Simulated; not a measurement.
**Collinear magnetic orders of Sr2FeO4**

Aim: find out whether Sr2FeO4 carries moments, and which collinear order costs least.

Program: an electronic-structure code. Level of theory: LDA with U = 4.5 eV on Fe d; plane-wave spin-polarised DFT, collinear, default PAW files, self-consistent single point. Results are calculated unless marked as measured.

This is a report of a sequence of runs, with most program output left out.

## 1. Set-up

Symmetry: I4/mmm, No. 139, tetragonal system. The conventional cell has a = 3.840 Å, b = 3.840 Å, c = 12.382 Å, α = 90.00°, β = 90.00°, γ = 90.00°. Nearest to Sr lie 9 O at 2.50 to 2.72 Å. Nearest to Fe lie 6 O at 1.92 Å. Nearest to O lie 1 Fe at 1.92 Å and 5 Sr at 2.50 to 2.72 Å. Nearest to O lie 2 Fe at 1.92 Å and 4 Sr at 2.61 Å. Farther neighbours and most contacts between anions are not listed.

## 2. Run 1 (ferro +)

The first start has every moment pointing the same way.

input.yaml reads:

```yaml
crystal:
  lattice:
    - [-1.919847633, 1.919847633, 6.1908245554]
    - [1.919847633, -1.919847633, 6.1908245554]
    - [1.919847633, 1.919847633, -6.1908245554]
  atoms:
    - { symbol: Sr, position: [0.64234767, 0.64234767, 0.0] }
    - { symbol: Sr, position: [0.35765233, 0.35765233, 0.0] }
    - { symbol: Fe, position: [0.0, 0.0, 0.0], spin: 4.0 }
    - { symbol: O, position: [0.8445904, 0.8445904, 0.0] }
    - { symbol: O, position: [0.1554096, 0.1554096, 0.0] }
    - { symbol: O, position: [0.5, 0.0, 0.5] }
    - { symbol: O, position: [0.0, 0.5, 0.5] }
magnetization:
  spin_polarized: true
kpoints:
  mp_grid: { grid: [12, 12, 12] }
hamiltonian:
  xc: lda
  hubbard:
    sites: [{ species: Fe, l: d, u_eff: 4.5 }]
    projectors: ortho-atomic
scf:
  occupations: { method: fermi_dirac, width: 0.02 }
checkpoint:
  write: ground.run
  compress: false
  write_wavefunctions: false
  write_every: 100000
```

The run is started by

```
> dft run input.yaml --threads 4 --pin off --max-ram 8192MiB --backend cpu --events-out ev --progress --plain --runs-dir out
```

Elapsed: 2.7 min, on 4 threads of AMD EPYC 9R14 (Zen 4), shared host; peak memory 4.5 GiB.

Site moment by atom:

| atom | site moment (μB) |
| --- | --- |
| Sr1 | 0.00 |
| Sr2 | 0.00 |
| Fe3 | 3.33 |
| O4 | 0.03 |
| O5 | 0.03 |
| O6 | 0.09 |
| O7 | 0.09 |

The run ends ferromagnetic, with moments up to 3.33 μB.

## 3. Start 2: antiferro q=(0,0,1/2) +−

Wavevectors q are in fractions of the reciprocal vectors of the first cell as typed.

Opposed moments come next; the k mesh has the same density, so that energies compare.

The shells start from the occupation matrices of the lowest run so far, in the hope that the orders share one orbital state.

This order needs a doubled cell of 14 atoms.

input.yaml reads:

```yaml
crystal:
  lattice:
    - [-1.919847633, 1.919847633, 6.1908245554]
    - [1.919847633, -1.919847633, 6.1908245554]
    - [3.839695266, 3.839695266, -12.3816491108]
  atoms:
    - { symbol: Sr, position: [0.64234767, 0.64234767, 0.0] }
    - { symbol: Sr, position: [0.64234767, 0.64234767, 0.5] }
    - { symbol: Sr, position: [0.35765233, 0.35765233, 0.0] }
    - { symbol: Sr, position: [0.35765233, 0.35765233, 0.5] }
    - { symbol: Fe, position: [0.0, 0.0, 0.0], spin: 4.0 }
    - { symbol: Fe, position: [0.0, 0.0, 0.5], spin: -4.0 }
    - { symbol: O, position: [0.8445904, 0.8445904, 0.0] }
    - { symbol: O, position: [0.8445904, 0.8445904, 0.5] }
    - { symbol: O, position: [0.1554096, 0.1554096, 0.0] }
    - { symbol: O, position: [0.1554096, 0.1554096, 0.5] }
    - { symbol: O, position: [0.5, 0.0, 0.25] }
    - { symbol: O, position: [0.5, 0.0, 0.75] }
    - { symbol: O, position: [0.0, 0.5, 0.25] }
    - { symbol: O, position: [0.0, 0.5, 0.75] }
magnetization:
  spin_polarized: true
kpoints:
  mp_grid: { grid: [12, 12, 6] }
hamiltonian:
  xc: lda
  hubbard:
    occupation_matrices:
      a2_more:
        matrix:
          - [0.8642, 0.0, 0.0, 0.0, 0.0]
          - [0.0, 0.9974, 0.0, 0.0, 0.0]
          - [0.0, 0.0, 0.9974, 0.0, 0.0]
          - [0.0, 0.0, 0.0, 0.9078, 0.0]
          - [0.0, 0.0, 0.0, 0.0, 0.9978]
      a2_less:
        matrix:
          - [0.4085, 0.0, 0.0, 0.0, 0.0]
          - [0.0, 0.1977, 0.0, 0.0, 0.0]
          - [0.0, 0.0, 0.1977, 0.0, 0.0]
          - [0.0, 0.0, 0.0, 0.3363, 0.0]
          - [0.0, 0.0, 0.0, 0.0, 0.1777]
    sites:
      - { site: 4, l: d, u_eff: 4.5, starting_ns: [{ spin: up, occupation_matrix: a2_more }, { spin: down, occupation_matrix: a2_less }] }
      - { site: 5, l: d, u_eff: 4.5, starting_ns: [{ spin: up, occupation_matrix: a2_less }, { spin: down, occupation_matrix: a2_more }] }
    projectors: ortho-atomic
scf:
  occupations: { method: fermi_dirac, width: 0.02 }
  lower_state_search: "off"
checkpoint:
  write: ground.run
  compress: false
  write_wavefunctions: false
  write_every: 100000
```

Elapsed: 34 s, on 4 threads; peak memory 3.1 GiB; 2.2 min of CPU time.

Site moment by atom:

| atom | site moment (μB) |
| --- | --- |
| Sr1 | 0.00 |
| Sr2 | 0.00 |
| Sr3 | 0.00 |
| Sr4 | 0.00 |
| Fe5 | 3.17 |
| Fe6 | -3.17 |
| O7 | -0.02 |
| O8 | 0.02 |
| O9 | -0.02 |
| O10 | 0.02 |
| O11 | 0.00 |
| O12 | 0.00 |
| O13 | 0.00 |
| O14 | 0.00 |

The run ends antiferromagnetic, with moments up to 3.17 μB, 27.5 meV an atom above the first run in free energy.

## 4. Run 3 (antiferro q=(0,1/2,0) +−)

A self-consistent run from these starting moments shows which magnetic state they lead to.

The shells start from the occupation matrices of the lowest run so far, in the hope that the orders share one orbital state.

This order needs a doubled cell of 14 atoms.

This run holds the same structure in another cell (b 6.760 → 13.520 Å, c 13.520 → 6.760 Å).

input.yaml, the sections that differ from step 3:

```yaml
crystal:
  lattice:
    - [-1.919847633, 1.919847633, 6.1908245554]
    - [3.839695266, -3.839695266, 12.3816491108]
    - [1.919847633, 1.919847633, -6.1908245554]
  atoms:
    - { symbol: Sr, position: [0.64234767, 0.321173835, 0.0] }
    - { symbol: Sr, position: [0.64234767, 0.821173835, 0.0] }
    - { symbol: Sr, position: [0.35765233, 0.178826165, 0.0] }
    - { symbol: Sr, position: [0.35765233, 0.678826165, 0.0] }
    - { symbol: Fe, position: [0.0, 0.0, 0.0], spin: 4.0 }
    - { symbol: Fe, position: [0.0, 0.5, 0.0], spin: -4.0 }
    - { symbol: O, position: [0.8445904, 0.4222952, 0.0] }
    - { symbol: O, position: [0.8445904, 0.9222952, 0.0] }
    - { symbol: O, position: [0.1554096, 0.0777048, 0.0] }
    - { symbol: O, position: [0.1554096, 0.5777048, 0.0] }
    - { symbol: O, position: [0.5, 0.0, 0.5] }
    - { symbol: O, position: [0.5, 0.5, 0.5] }
    - { symbol: O, position: [0.0, 0.25, 0.5] }
    - { symbol: O, position: [0.0, 0.75, 0.5] }
kpoints:
  mp_grid: { grid: [12, 6, 12] }
# magnetization, hamiltonian, scf, checkpoint: as in step 3
```

Run time: 48 s. Hardware: 4 threads; peak memory 4.4 GiB.

Site moment by atom:

| atom | site moment (μB) |
| --- | --- |
| Sr1 | 0.00 |
| Sr2 | 0.00 |
| Sr3 | 0.00 |
| Sr4 | 0.00 |
| Fe5 | 3.24 |
| Fe6 | -3.24 |
| O7 | -0.01 |
| O8 | 0.01 |
| O9 | 0.01 |
| O10 | -0.01 |
| O11 | 0.07 |
| O12 | -0.07 |
| O13 | 0.00 |
| O14 | 0.00 |

The run ends antiferromagnetic, with moments up to 3.24 μB, 14.1 meV an atom above the first run in free energy.

## 5. The states side by side

Lowest of the starts tried; no proof of the ground state. Ranking, by row:

| typed order | final state | order kept | energy over the lowest (meV an atom) | energy (meV a magnetic atom) | largest moment (μB) | net moment (μB a cell) | atoms |
| --- | --- | --- | --- | --- | --- | --- | --- |
| ferro + | ferromagnetic | yes | 0 | 0 | 3.326 | 4 | 7 |
| antiferro q=(0,1/2,0) +- | antiferromagnetic | yes | 14.15 | 99.04 | 3.238 | 0 | 14 |
| antiferro q=(0,0,1/2) +- | antiferromagnetic | yes | 27.53 | 192.7 | 3.165 | 0 | 14 |

## 6. Check by the couplings

Couplings from a run on the lowest state (constrained moments), the nearest shells, then any above a tenth of the largest J:

| pair | distance (Å) | mean J (meV) | range within the shell (meV) |
| --- | --- | --- | --- |
| Fe–Fe | 3.84 | 29.0 | 0 |
| Fe–Fe | 5.43 | -2.08 | 0 |
| Fe–Fe | 6.76 | 0.286 | 0 |
| Fe–Fe | 7.68 | -5.12 | 0 |
| Fe–Fe | 8.59 | 0.194 | 0 |
| Fe–Fe | 8.67 | -0.0184 | 0 |
| Fe–Fe | 10.23 | 3.9e-4 | 0 |
| Fe–Fe | 10.86 | -0.00165 | 0 |

With E = −Σ J e·e over ordered pairs, summed pair by pair out to 11.52 Å, the orders cost (meV a magnetic atom):

| typed order | self-consistent | from the couplings |
| --- | --- | --- |
| ferro + | 0.0 | 0.0 |
| antiferro q=(0,1/2,0) +- | 99.0 | 93.4 |
| antiferro q=(0,0,1/2) +- | 192.7 | 218.2 |

## 7. Results

```json
{"lowest state found": "ferromagnetic (typed ferro +)", "largest site moment in that state": "3.33 μB", "net moment a cell in that state": "4 μB", "next state": "antiferromagnetic, 99.0 meV a magnetic atom higher"}
```

**Reading.** Of the runs that finished, the ferromagnetic state from the start «ferro +» lies lowest, with moments up to 3.33 μB, 99 meV a magnetic atom below the next, an antiferromagnetic state. The moments on Fe change by no more than 5 % between the orders, so they keep their size. A coupling run on the lowest state with moments reads a negative rotation (-1.4 meV a cell at q = (0.00, 0.00, 0.08) of its cell, a point of a coarse mesh), so another order, collinear or not, may lie lower; for orders in the ranking the self-consistent energies outweigh this reading. The couplings rank the orders as the self-consistent runs do; the largest miss is 25.4 meV, on an order at 193 meV.

What this leaves open: Only free energies at a smearing of 0.02 eV are compared; with states at the Fermi level the differences shift at zero width. Only 3 distinct collinear end states were compared; further patterns, canted and longer-period orders are not in the ranking. The cell is a computed entry of a database, at its computed volume; whether it is the phase that this substance takes at low temperature was not checked, so the results belong to this structure alone.

[Logs and program files are shortened in this print: banners, set-up blocks, solver, clock and traceback lines can be left out without a mark of their own.]

[Logs are printed without paths, hosts, clocks, repeated set-up lines and the standing remarks that a program may print on its own settings, such as how far it seeks lower states.]

[Hosts, paths, dates, database ids (printed as entryN), source tags and the programs' standing remarks are cut or masked in the printed files.]

[Where a cell is said to come from a database of computed structures, the database is the Materials Project.]
